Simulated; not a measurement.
# Charge state +1 of P_Mg in MgF2 (P4_2/mnm)

One charge state (+1) of a substitutional impurity in MgF2 (P4_2/mnm), run in a cell of 72 host atoms with 1 Mg taken out and 1 P put in.

Method: plane-wave PAW DFT, PBEsol; relaxation and single points of a defect supercell at fixed charge in a uniform background.

## 1. Starting point

The cell holds 72 atoms: 23 Mg, 48 F and 1 P. Cell: a = 9.279 Å, b = 9.279 Å, c = 9.191 Å, α = 90.0°, β = 90.0°, γ = 90.0°. It derives from MgF2 (space group P4_2/mnm). Nearest the centre at fractional (0.500, 0.500, 0.667): P68 at 0.00 Å, F15 at 1.99 Å, F71 at 1.99 Å, F28 at 2.00 Å, F54 at 2.00 Å, F34 at 2.00 Å, F48 at 2.00 Å, Mg62 at 3.06 Å. The cell carries charge +1.

The host's dielectric constants go in as inputs: (2.03, 2.03, 2.06) for the electrons alone, (5.73, 5.73, 4.84) with the ions, from a response run on this crystal (DFPT, PBEsol) at that run's own cell.

The cell's shortest repeat is 9.2 Å.

## 2. Relaxation, PBEsol

Each atom starts 0.05 Å or so off its site in a random direction: a symmetric start keeps its symmetry, and would miss off-centre moves and Jahn–Teller distortions. Forces are taken at one point at (¼, ¼, ¼). The cell holds 1 electron fewer than the neutral one, with a uniform background that keeps it neutral on the whole.

Input file qp1.relax/input.yaml:

```yaml
crystal:
  lattice:
    - [9.27873723, 0.0, 0.0]
    - [0.0, 9.27873723, 0.0]
    - [0.0, 0.0, 9.19092355]
  atoms:
    - { symbol: Mg, position: [0.25, 0.25, 0.16666667] }
    - { symbol: Mg, position: [0.0, 0.0, 0.0] }
    - { symbol: F, position: [0.34826869, 0.34826869, 0.0] }
    - { symbol: F, position: [0.40173131, 0.09826869, 0.16666667] }
    - { symbol: F, position: [0.15173131, 0.15173131, 0.0] }
    - { symbol: F, position: [0.09826869, 0.40173131, 0.16666667] }
    - { symbol: Mg, position: [0.25, 0.25, 0.5] }
    - { symbol: Mg, position: [0.0, 0.0, 0.33333333] }
    - { symbol: F, position: [0.34826869, 0.34826869, 0.33333333] }
    - { symbol: F, position: [0.40173131, 0.09826869, 0.5] }
    - { symbol: F, position: [0.15173131, 0.15173131, 0.33333333] }
    - { symbol: F, position: [0.09826869, 0.40173131, 0.5] }
    - { symbol: Mg, position: [0.25, 0.25, 0.83333333] }
    - { symbol: Mg, position: [0.0, 0.0, 0.66666667] }
    - { symbol: F, position: [0.34826869, 0.34826869, 0.66666667] }
    - { symbol: F, position: [0.40173131, 0.09826869, 0.83333333] }
    - { symbol: F, position: [0.15173131, 0.15173131, 0.66666667] }
    - { symbol: F, position: [0.09826869, 0.40173131, 0.83333333] }
    - { symbol: Mg, position: [0.25, 0.75, 0.16666667] }
    - { symbol: Mg, position: [0.0, 0.5, 0.0] }
    - { symbol: F, position: [0.34826869, 0.84826869, 0.0] }
    - { symbol: F, position: [0.40173131, 0.59826869, 0.16666667] }
    - { symbol: F, position: [0.15173131, 0.65173131, 0.0] }
    - { symbol: F, position: [0.09826869, 0.90173131, 0.16666667] }
    - { symbol: Mg, position: [0.25, 0.75, 0.5] }
    - { symbol: Mg, position: [0.0, 0.5, 0.33333333] }
    - { symbol: F, position: [0.34826869, 0.84826869, 0.33333333] }
    - { symbol: F, position: [0.40173131, 0.59826869, 0.5] }
    - { symbol: F, position: [0.15173131, 0.65173131, 0.33333333] }
    - { symbol: F, position: [0.09826869, 0.90173131, 0.5] }
    - { symbol: Mg, position: [0.25, 0.75, 0.83333333] }
    - { symbol: Mg, position: [0.0, 0.5, 0.66666667] }
    - { symbol: F, position: [0.34826869, 0.84826869, 0.66666667] }
    - { symbol: F, position: [0.40173131, 0.59826869, 0.83333333] }
    - { symbol: F, position: [0.15173131, 0.65173131, 0.66666667] }
    - { symbol: F, position: [0.09826869, 0.90173131, 0.83333333] }
    - { symbol: Mg, position: [0.75, 0.25, 0.16666667] }
    - { symbol: Mg, position: [0.5, 0.0, 0.0] }
    - { symbol: F, position: [0.84826869, 0.34826869, 0.0] }
    - { symbol: F, position: [0.90173131, 0.09826869, 0.16666667] }
    - { symbol: F, position: [0.65173131, 0.15173131, 0.0] }
    - { symbol: F, position: [0.59826869, 0.40173131, 0.16666667] }
    - { symbol: Mg, position: [0.75, 0.25, 0.5] }
    - { symbol: Mg, position: [0.5, 0.0, 0.33333333] }
    - { symbol: F, position: [0.84826869, 0.34826869, 0.33333333] }
    - { symbol: F, position: [0.90173131, 0.09826869, 0.5] }
    - { symbol: F, position: [0.65173131, 0.15173131, 0.33333333] }
    - { symbol: F, position: [0.59826869, 0.40173131, 0.5] }
    - { symbol: Mg, position: [0.75, 0.25, 0.83333333] }
    - { symbol: Mg, position: [0.5, 0.0, 0.66666667] }
    - { symbol: F, position: [0.84826869, 0.34826869, 0.66666667] }
    - { symbol: F, position: [0.90173131, 0.09826869, 0.83333333] }
    - { symbol: F, position: [0.65173131, 0.15173131, 0.66666667] }
    - { symbol: F, position: [0.59826869, 0.40173131, 0.83333333] }
    - { symbol: Mg, position: [0.75, 0.75, 0.16666667] }
    - { symbol: Mg, position: [0.5, 0.5, 0.0] }
    - { symbol: F, position: [0.84826869, 0.84826869, 0.0] }
    - { symbol: F, position: [0.90173131, 0.59826869, 0.16666667] }
    - { symbol: F, position: [0.65173131, 0.65173131, 0.0] }
    - { symbol: F, position: [0.59826869, 0.90173131, 0.16666667] }
    - { symbol: Mg, position: [0.75, 0.75, 0.5] }
    - { symbol: Mg, position: [0.5, 0.5, 0.33333333] }
    - { symbol: F, position: [0.84826869, 0.84826869, 0.33333333] }
    - { symbol: F, position: [0.90173131, 0.59826869, 0.5] }
    - { symbol: F, position: [0.65173131, 0.65173131, 0.33333333] }
    - { symbol: F, position: [0.59826869, 0.90173131, 0.5] }
    - { symbol: Mg, position: [0.75, 0.75, 0.83333333] }
    - { symbol: P, position: [0.5, 0.5, 0.66666667] }
    - { symbol: F, position: [0.84826869, 0.84826869, 0.66666667] }
    - { symbol: F, position: [0.90173131, 0.59826869, 0.83333333] }
    - { symbol: F, position: [0.65173131, 0.65173131, 0.66666667] }
    - { symbol: F, position: [0.59826869, 0.90173131, 0.83333333] }
  host:
    repeats: [2, 2, 3]
    atoms:
      - { symbol: Mg, position: [0.5, 0.5, 0.5] }
      - { symbol: Mg, position: [0.0, 0.0, 0.0] }
      - { symbol: F, position: [0.69653738, 0.69653738, 0.0] }
      - { symbol: F, position: [0.80346262, 0.19653738, 0.5] }
      - { symbol: F, position: [0.30346262, 0.30346262, 0.0] }
      - { symbol: F, position: [0.19653738, 0.80346262, 0.5] }
total_charge: 1
basis:
  ecutwfc: 420
  xc_grid: 2
hamiltonian:
  xc: pbesol
  pseudopotentials: { kind: paw, paw: { folder: soft_1 }, xc_functional: pbe }
kpoints:
  mp_grid: { grid: [1, 1, 1], shift: [0.25, 0.25, 0.25] }
scf:
  occupations: { method: fixed }
  max_iter: 60
output:
  forces: true
  charged_corrections:
    epsilon: [2.03, 2.03, 2.06]
    static_epsilon: [5.73, 5.73, 4.84]
    defect_position: [0.5, 0.5, 0.666667]
relax:
  f_tol: 0.02
  max_steps: 80
  random_displacement: { amplitude: 0.05, seed: 5017 }
checkpoint:
  write: "../qp1.relax.run"
  compress: false
  write_wavefunctions: true
  write_every: 100000
```

Run with:

```sh
dft run input.yaml --threads 4 --pin off --max-ram 15073MiB --backend cpu --events-out ev --progress --plain --runs-dir out
```

Numbers of over 12 decimals in the logs are rounded to 6 here.

What it wrote:

```text
[... repeated set-up lines and file paths are left out, and long positions are rounded to six places ...]
Engine: dft, aarch64-unknown-linux-gnu
Pseudopotentials: kind: paw
Pseudopotential: Mg, paw, valence charge 10, recommended cutoff 420 eV (normal), soft_1/Mg.paw
Pseudopotential: F, paw, valence charge 7, recommended cutoff 420 eV (normal), soft_1/F.paw
Pseudopotential: P, paw, valence charge 5, recommended cutoff 420 eV (normal), soft_1/P.paw
Functional definition: PBEsol
  exchange = pbesol_x
  correlation = pbesol_c
Crystal: 72 atoms, lattice volume = 791.292 Å³
Basis set: ecut = 420 eV, 15483 PW (Γ), exchange–correlation on 128×128×128 points (8 copies of the dense FFT grid, shifted against one another)
Bands: 357, of which v1, the nominal top of the filled ones, is band 285 counted from 1 (284 counted from 0)
Symmetry: 1 space group operations
k-points: 1
Non-local potential: Mg, projectors of the file, l = 0: 3, l = 1: 2, l = 2: 1
Non-local potential: F, projectors of the file, l = 0: 2, l = 1: 2, l = 2: 1
Non-local potential: P, projectors of the file, l = 0: 2, l = 1: 2, l = 2: 1
PAW form: soft (Blöchl's): semilocal exchange-correlation on the pseudo side does not see the compensation charge
PAW frozen core: Mg, regenerated for the run's functional, and the local potential with it (the file was generated under x = pbe(κ = 0.804, μ = 0.219515), c = pbe(β = 0.066725))
PAW frozen core: F, regenerated for the run's functional, and the local potential with it (the file was generated under x = pbe(κ = 0.804, μ = 0.219515), c = pbe(β = 0.066725))
PAW frozen core: P, regenerated for the run's functional, and the local potential with it (the file was generated under x = pbe(κ = 0.804, μ = 0.219515), c = pbe(β = 0.066725))
PAW one-centre angular grid: Mg, 110 points (default); XC on 64 Gauss nodes
PAW one-centre angular grid: F, 110 points (default); XC on 64 Gauss nodes
PAW one-centre angular grid: P, 110 points (default); XC on 64 Gauss nodes
Initial density: superposition of atomic densities (chi_scale 0.1, normalization cell, long waves kept (reshape's long-wave potential 0.37 eV rms))
Initial wavefunctions: pseudopotential atomic-orbital guess
Functional: x = pbesol(κ = 0.804, μ = 0.123457), c = pbesol(β = 0.046)
SCF iter   1: F=—  HF=-83285.879526 eV  |F-HF|=—  |Δ(HF+E_count)|=         —  Δρ=1.15e-1  dr2=8.00e1  ethr=3.10e-3  ⟨swp⟩=4.0  Hψ=1200  notcnv=0  defer=69
preconditioner: auto → Resta (q_TF=auto, 2.583 Å⁻¹)  ε∞=3.0  [insulator: Δε(μ)=2.012 eV  Ē_g=18.278 eV  n_scr=250 (ndim 8)  ℏωp=25.9 eV  f_vac=0.004  ε∞_Penn≈3.0]
SCF iter   2: F=—  HF=-83261.817990 eV  |F-HF|=—  |Δ(HF+E_count)|=    2.41e1  Δρ=4.91e-2  dr2=1.89e1  ethr=3.10e-3  ⟨swp⟩=3.0  Hψ=651  notcnv=0  defer=70
SCF iter   3: F=—  HF=-83257.529034 eV  |F-HF|=—  |Δ(HF+E_count)|=    4.29e0  Δρ=2.07e-2  dr2=3.43e0  ethr=3.10e-3  ⟨swp⟩=3.0  Hψ=646  notcnv=0  defer=70
SCF iter   4: F=—  HF=-83256.576809 eV  |F-HF|=—  |Δ(HF+E_count)|=   9.52e-1  Δρ=5.95e-3  dr2=2.87e-1  ethr=6.01e-4  ⟨swp⟩=3.0  Hψ=576  notcnv=0  defer=70
SCF iter   5: F=—  HF=-83256.549891 eV  |F-HF|=—  |Δ(HF+E_count)|=   2.69e-2  Δρ=2.66e-3  dr2=4.26e-2  ethr=5.03e-5  ⟨swp⟩=3.0  Hψ=577  notcnv=0  defer=70
SCF iter   6: F=—  HF=-83256.553075 eV  |F-HF|=—  |Δ(HF+E_count)|=   3.18e-3  Δρ=1.17e-3  dr2=6.87e-3  ethr=7.48e-6  ⟨swp⟩=3.0  Hψ=487  notcnv=0  defer=70
SCF iter   7: F=—  HF=-83256.557524 eV  |F-HF|=—  |Δ(HF+E_count)|=   4.45e-3  Δρ=3.69e-4  dr2=7.77e-4  ethr=1.21e-6  ⟨swp⟩=2.0  Hψ=484  notcnv=0  defer=70
SCF iter   8: F=—  HF=-83256.557646 eV  |F-HF|=—  |Δ(HF+E_count)|=   1.22e-4  Δρ=1.27e-4  dr2=8.14e-5  ethr=1.36e-7  ⟨swp⟩=2.0  Hψ=484  notcnv=0  defer=70
SCF iter   9: F=-83256.557738 eV  HF=-83256.557734 eV  |F-HF|=3.88e-6  |Δ(HF+E_count)|=   8.83e-5  Δρ=2.82e-5  dr2=5.05e-6  ethr=1.75e-9  ⟨swp⟩=3.0  Hψ=1326  notcnv=0
SCF 1 converged in 9 iterations: F = -83256.557738 eV  dr2 = 5.05e-6
  greatest PAW one-centre occupation: 1.000 electrons in one spin orbital (limit 2), on the Mg atom at site 25 (counted from 0), in its partial waves of l = 0
relax step   1: F+E_penalty+E_count = -83256.55773806 eV  Δ(F+E_penalty+E_count) = +0.000e0 eV  max|allowed force component| = 1.081e0 eV/Å  Δτ_max = 0.0000 Å  (9 SCF iters, dr2 threshold 1.00e-5 eV, accepted)
[... the SCF cycles and remarks between the steps are left out from here to the last step ...]
relax step   2: F+E_penalty+E_count = -83257.16578104 eV  Δ(F+E_penalty+E_count) = -6.080e-1 eV  max|allowed force component| = 6.432e-1 eV/Å  Δτ_max = 0.0510 Å  (5 SCF iters, dr2 threshold 7.31e-5 eV, accepted)
relax step   3: F+E_penalty+E_count = -83257.56766562 eV  Δ(F+E_penalty+E_count) = -4.019e-1 eV  max|allowed force component| = 1.953e-1 eV/Å  Δτ_max = 0.0570 Å  (6 SCF iters, dr2 threshold 2.59e-5 eV, accepted)
relax step   4: F+E_penalty+E_count = -83257.59112001 eV  Δ(F+E_penalty+E_count) = -2.345e-2 eV  max|allowed force component| = 9.671e-2 eV/Å  Δτ_max = 0.0146 Å  (5 SCF iters, dr2 threshold 3.52e-6 eV, accepted)
relax step   5: F+E_penalty+E_count = -83257.59878476 eV  Δ(F+E_penalty+E_count) = -7.665e-3 eV  max|allowed force component| = 3.780e-2 eV/Å  Δτ_max = 0.0183 Å  (6 SCF iters, dr2 threshold 8.62e-7 eV, accepted)
relax step   6: F+E_penalty+E_count = -83257.60072686 eV  Δ(F+E_penalty+E_count) = -1.942e-3 eV  max|allowed force component| = 3.613e-2 eV/Å  Δτ_max = 0.0159 Å  (7 SCF iters, accepted)
relax step   7: F+E_penalty+E_count = -83257.61575951 eV  Δ(F+E_penalty+E_count) = -1.503e-2 eV  max|allowed force component| = 2.641e-1 eV/Å  Δτ_max = 0.1983 Å  (9 SCF iters, accepted)
relax step   8: F+E_penalty+E_count = -83257.62873499 eV  Δ(F+E_penalty+E_count) = -1.298e-2 eV  max|allowed force component| = 1.641e-1 eV/Å  Δτ_max = 0.0483 Å  (5 SCF iters, dr2 threshold 6.37e-5 eV, accepted)
relax step   9: F+E_penalty+E_count = -83257.65629979 eV  Δ(F+E_penalty+E_count) = -2.756e-2 eV  max|allowed force component| = 1.491e-1 eV/Å  Δτ_max = 0.0686 Å  (6 SCF iters, dr2 threshold 1.04e-5 eV, accepted)
relax step  10: F+E_penalty+E_count = -83257.64450489 eV  Δ(F+E_penalty+E_count) = +1.179e-2 eV  max|allowed force component| = 3.390e-1 eV/Å  Δτ_max = 0.1558 Å  (7 SCF iters, dr2 threshold 8.59e-6 eV, rejected (line search))
relax step  11: F+E_penalty+E_count = -83257.68962386 eV  Δ(F+E_penalty+E_count) = -3.332e-2 eV  max|allowed force component| = 9.945e-2 eV/Å  Δτ_max = 0.0779 Å  (9 SCF iters, accepted)
relax step  12: F+E_penalty+E_count = -83257.70542943 eV  Δ(F+E_penalty+E_count) = -1.581e-2 eV  max|allowed force component| = 2.377e-2 eV/Å  Δτ_max = 0.0822 Å  (7 SCF iters, dr2 threshold 4.40e-6 eV, accepted)
SCF iter   1: F=—  HF=-83257.705128 eV  |F-HF|=—  |Δ(HF+E_count)|=         —  Δρ=9.54e-4  dr2=4.13e-3  ethr=2.11e-5  ⟨swp⟩=6.0  Hψ=710  notcnv=0  defer=70
SCF iter   2: F=—  HF=-83257.704344 eV  |F-HF|=—  |Δ(HF+E_count)|=   7.84e-4  Δρ=4.74e-4  dr2=7.03e-4  ethr=7.25e-7  ⟨swp⟩=3.0  Hψ=574  notcnv=0  defer=70
SCF iter   3: F=—  HF=-83257.704260 eV  |F-HF|=—  |Δ(HF+E_count)|=   8.37e-5  Δρ=1.82e-4  dr2=1.69e-4  ethr=1.23e-7  ⟨swp⟩=2.0  Hψ=552  notcnv=0  defer=69
SCF iter   4: F=—  HF=-83257.704236 eV  |F-HF|=—  |Δ(HF+E_count)|=   2.43e-5  Δρ=4.18e-5  dr2=9.11e-6  ethr=2.96e-8  ⟨swp⟩=3.0  Hψ=552  notcnv=0  defer=68
SCF iter   5: F=—  HF=-83257.706065 eV  |F-HF|=—  |Δ(HF+E_count)|=   1.83e-3  Δρ=1.20e-5  dr2=7.18e-7  ethr=1.60e-9  ⟨swp⟩=3.0  Hψ=552  notcnv=0  defer=68
SCF iter   6: F=—  HF=-83257.706065 eV  |F-HF|=—  |Δ(HF+E_count)|=   4.13e-8  Δρ=5.95e-6  dr2=1.72e-7  ethr=1.75e-11  ⟨swp⟩=5.0  Hψ=1267  notcnv=0
SCF iter   7: F=-83257.706065 eV  HF=-83257.706065 eV  |F-HF|=6.69e-10  |Δ(HF+E_count)|=   1.00e-8  Δρ=1.32e-6  dr2=1.01e-8  ethr=1.75e-11  ⟨swp⟩=4.0  Hψ=1124  notcnv=0
SCF 13 converged in 7 iterations: F = -83257.706065 eV  dr2 = 1.01e-8
relax step  13: F+E_penalty+E_count = -83257.70606508 eV  Δ(F+E_penalty+E_count) = -6.356e-4 eV  max|allowed force component| = 1.789e-2 eV/Å  Δτ_max = 0.0162 Å  (7 SCF iters, accepted)
NSCF: frozen V_eff on 1 k-points
the band table was solved once a step of the walk had ended and its energy, with any forces and stress, was formed, with the checks that follow a solve (1495 applications of the Hamiltonian). They found nothing against the state; [...]
SCF converged after 7 iterations
Free energy (F): -83257.706065 eV
Harris-Foulkes:  -83257.706065 eV  (|F-HF|=6.69e-10)
Internal energy: -83257.706065 eV  (E = F + TS)
E sigma→0 (E₀):  -83257.706065 eV
Fermi energy:    4.055192 eV
--- Per-component energies (eV) ---
  E_band       = -9541.868781
  E_kinetic    = 11230.279512
  E_local      = -65076.716292  (includes V_loc(G=0)·N_el)
  E_nonlocal   = 8723.425173
  E_hartree    = 22816.302765
  E_xc         = -4342.914130
  E_vxc        = -5577.175340  (∫ρ·V_xc dr)
  E_paw        = -16725.227470  (= ΣΔE_a)
  E_vpaw       = -4474.318940  (= ΣTr[D̂ρ^β])
  E_aug_tail   = 0.029682  (compensation charges beyond the density's cutoff)
  E_ewald      = -39886.322483
  E_core_change = 3.437177  (= ΣΔE_core)
  E_smearing   = -0.000000  (= −TS)
  E_closure    = -0.000000  (closes the sum)
  E_deformation_potential = 12.832888  (in the stress; not in F)
  Σ components = -83257.706065   (vs F -83257.706065, Δ=0.00e0)
--- Forces (eV/Å), atoms counted from 1 ---
  atom   1  Mg    -0.00116367    -0.00135076     0.00146466
  atom   2  Mg     0.00255913    -0.00044179    -0.00015653
  [... 12 atoms left out ...]
  atom  15  F      0.00522941    -0.00481774     0.00164322
  [... 12 atoms left out ...]
  atom  28  F      0.00295799    -0.00131380    -0.00011770
  [... 5 atoms left out ...]
  atom  34  F      0.00273294    -0.00161603     0.00346734
  atom  35  F     -0.00301539    -0.00080373    -0.00069582
  [... 12 atoms left out ...]
  atom  48  F      0.00164752    -0.00282858    -0.00319765
  [... 5 atoms left out ...]
  atom  54  F      0.00096627    -0.00336861     0.00537279
  [... 1 atom left out ...]
  atom  56  Mg    -0.00387201     0.00014734    -0.00329236
  [... 5 atoms left out ...]
  atom  62  Mg    -0.00399891     0.00028508     0.00437694
  [... 5 atoms left out ...]
  atom  68  P     -0.01789201     0.00251302    -0.00439771
  [... 2 atoms left out ...]
  atom  71  F      0.00608170     0.00118116    -0.00103838
  [... 1 atom left out ...]
  max |Σ_I F_I| component: 1.24e-4 eV/Å
--- Charged-cell corrections in eV (Makov–Payne, q = +1.000 e, ε = [5.730, 5.730, 4.840]) ---
  F (periodic)     = -83257.706065  (uncorrected; the corrections below are reported, never added to it)
  E_corr1          = +0.406973  (monopole, q²α_M/2ε̄L, of the cell on which ε is isotropic)
  F Makov-Payne    = -83257.299092  (F + E_corr1; no measured alignment; for a localised charge, not one spread in a band: unchecked)
  no potential alignment in this run, which stands beside a crystal: run the host's input off dft write-host-input, and read the two finished runs by dft place-levels (neither reads a slab, a wire or a sheet, whose cell leaves a vacuum)
--- Band table (eV) ---
  k-point 0: bands = ["-68.4739", "-68.4724", "-68.3644", "-68.3610", [... 349 left out ...] "17.7671", "17.8041", "17.8301", "17.8923"]
--- Relaxed structure (13 steps of the walk, 12 accepted, 0 SCFs on fresh bases) ---
  F+E_penalty+E_count = -83257.70606508 eV   max|allowed force component| = 1.789e-2 eV/Å
  atoms:
    - { symbol: Mg, position: [0.252121, 0.249481, 0.166805] }
    - { symbol: Mg, position: [0.001022, -0.000463, 0.001819] }
    [... 12 atoms left out ...]
    - { symbol: F, position: [0.357184, 0.339943, 0.666807] }
    [... 12 atoms left out ...]
    - { symbol: F, position: [0.399276, 0.607795, 0.475667] }
    [... 5 atoms left out ...]
    - { symbol: F, position: [0.399261, 0.607657, 0.857782] }
    - { symbol: F, position: [0.156041, 0.649616, 0.666799] }
    [... 12 atoms left out ...]
    - { symbol: F, position: [0.590099, 0.412128, 0.528723] }
    [... 5 atoms left out ...]
    - { symbol: F, position: [0.590075, 0.412128, 0.804802] }
    [... 1 atom left out ...]
    - { symbol: Mg, position: [0.496337, 0.503859, 0.008116] }
    [... 5 atoms left out ...]
    - { symbol: Mg, position: [0.496369, 0.503848, 0.325494] }
    [... 5 atoms left out ...]
    - { symbol: P, position: [0.497342, 0.505376, 0.666812] }
    [... 2 atoms left out ...]
    - { symbol: F, position: [0.652654, 0.638238, 0.666846] }
    [... 1 atom left out ...]
```

Wall time 2.7 min (4 threads of Arm Neoverse V1, shared host); peak memory 1.8 GiB; 10 min of CPU time.

The steps of the relaxation:

| step | energy less that of the first step (eV) | largest force component (eV/Å) |
| --- | --- | --- |
| 1 | 0.0000 | 1.0814 |
| 2 | -0.6080 | 0.6432 |
| 3 | -1.0099 | 0.1953 |
| 4 | -1.0334 | 0.0967 |
| 5 | -1.0410 | 0.0378 |
| 6 | -1.0430 | 0.0361 |
| 7 | -1.0580 | 0.2641 |
| 8 | -1.0710 | 0.1641 |
| 9 | -1.0986 | 0.1491 |
| 10 | -1.0868 | 0.3390 |
| 11 | -1.1319 | 0.0995 |
| 12 | -1.1477 | 0.0238 |
| 13 | -1.1483 | 0.0179 |

Relaxation step 10 was tried and not accepted.

The atoms that moved most (Å, from the sites as typed, ahead of the random displacement):

| atom | dx | dy | dz | length |
| --- | --- | --- | --- | --- |
| F54 | -0.077 | 0.098 | -0.263 | 0.291 |
| F48 | -0.076 | 0.098 | 0.263 | 0.291 |
| F28 | -0.023 | 0.090 | -0.225 | 0.243 |
| F34 | -0.023 | 0.089 | 0.223 | 0.242 |
| F71 | 0.008 | -0.124 | 0.000 | 0.124 |
| F15 | 0.082 | -0.076 | 0.000 | 0.112 |
| Mg49 | 0.074 | -0.074 | -0.016 | 0.106 |
| Mg43 | 0.074 | -0.074 | 0.015 | 0.106 |

The largest force component ends at 0.0179 eV/Å, within the tolerance of 0.02 eV/Å. The energy fell by 1.15 eV, counted from the randomly displaced start.

Neighbours of P68 at the end:

| atom | distance (Å) |
| --- | --- |
| F54 | 1.760 |
| F48 | 1.761 |
| F71 | 1.896 |
| F15 | 2.012 |
| F34 | 2.193 |
| F28 | 2.195 |
| Mg56 | 3.137 |
| Mg62 | 3.137 |

[end of part 1 of 2]

[Logs are printed without paths, hosts, clocks, repeated set-up lines and the standing remarks that a program may print on its own settings, such as how far it seeks lower states.]

[Hosts, paths, dates, database ids (printed as entryN), source tags and the programs' standing remarks are cut or masked in the printed files.]

[A defect's name tells the site on which it was built; relaxed atoms can leave that site.]

[For some hosts the program warned that the k-mesh of the response run may be too coarse for force constants and the static dielectric constant; such warnings are not shown here.]
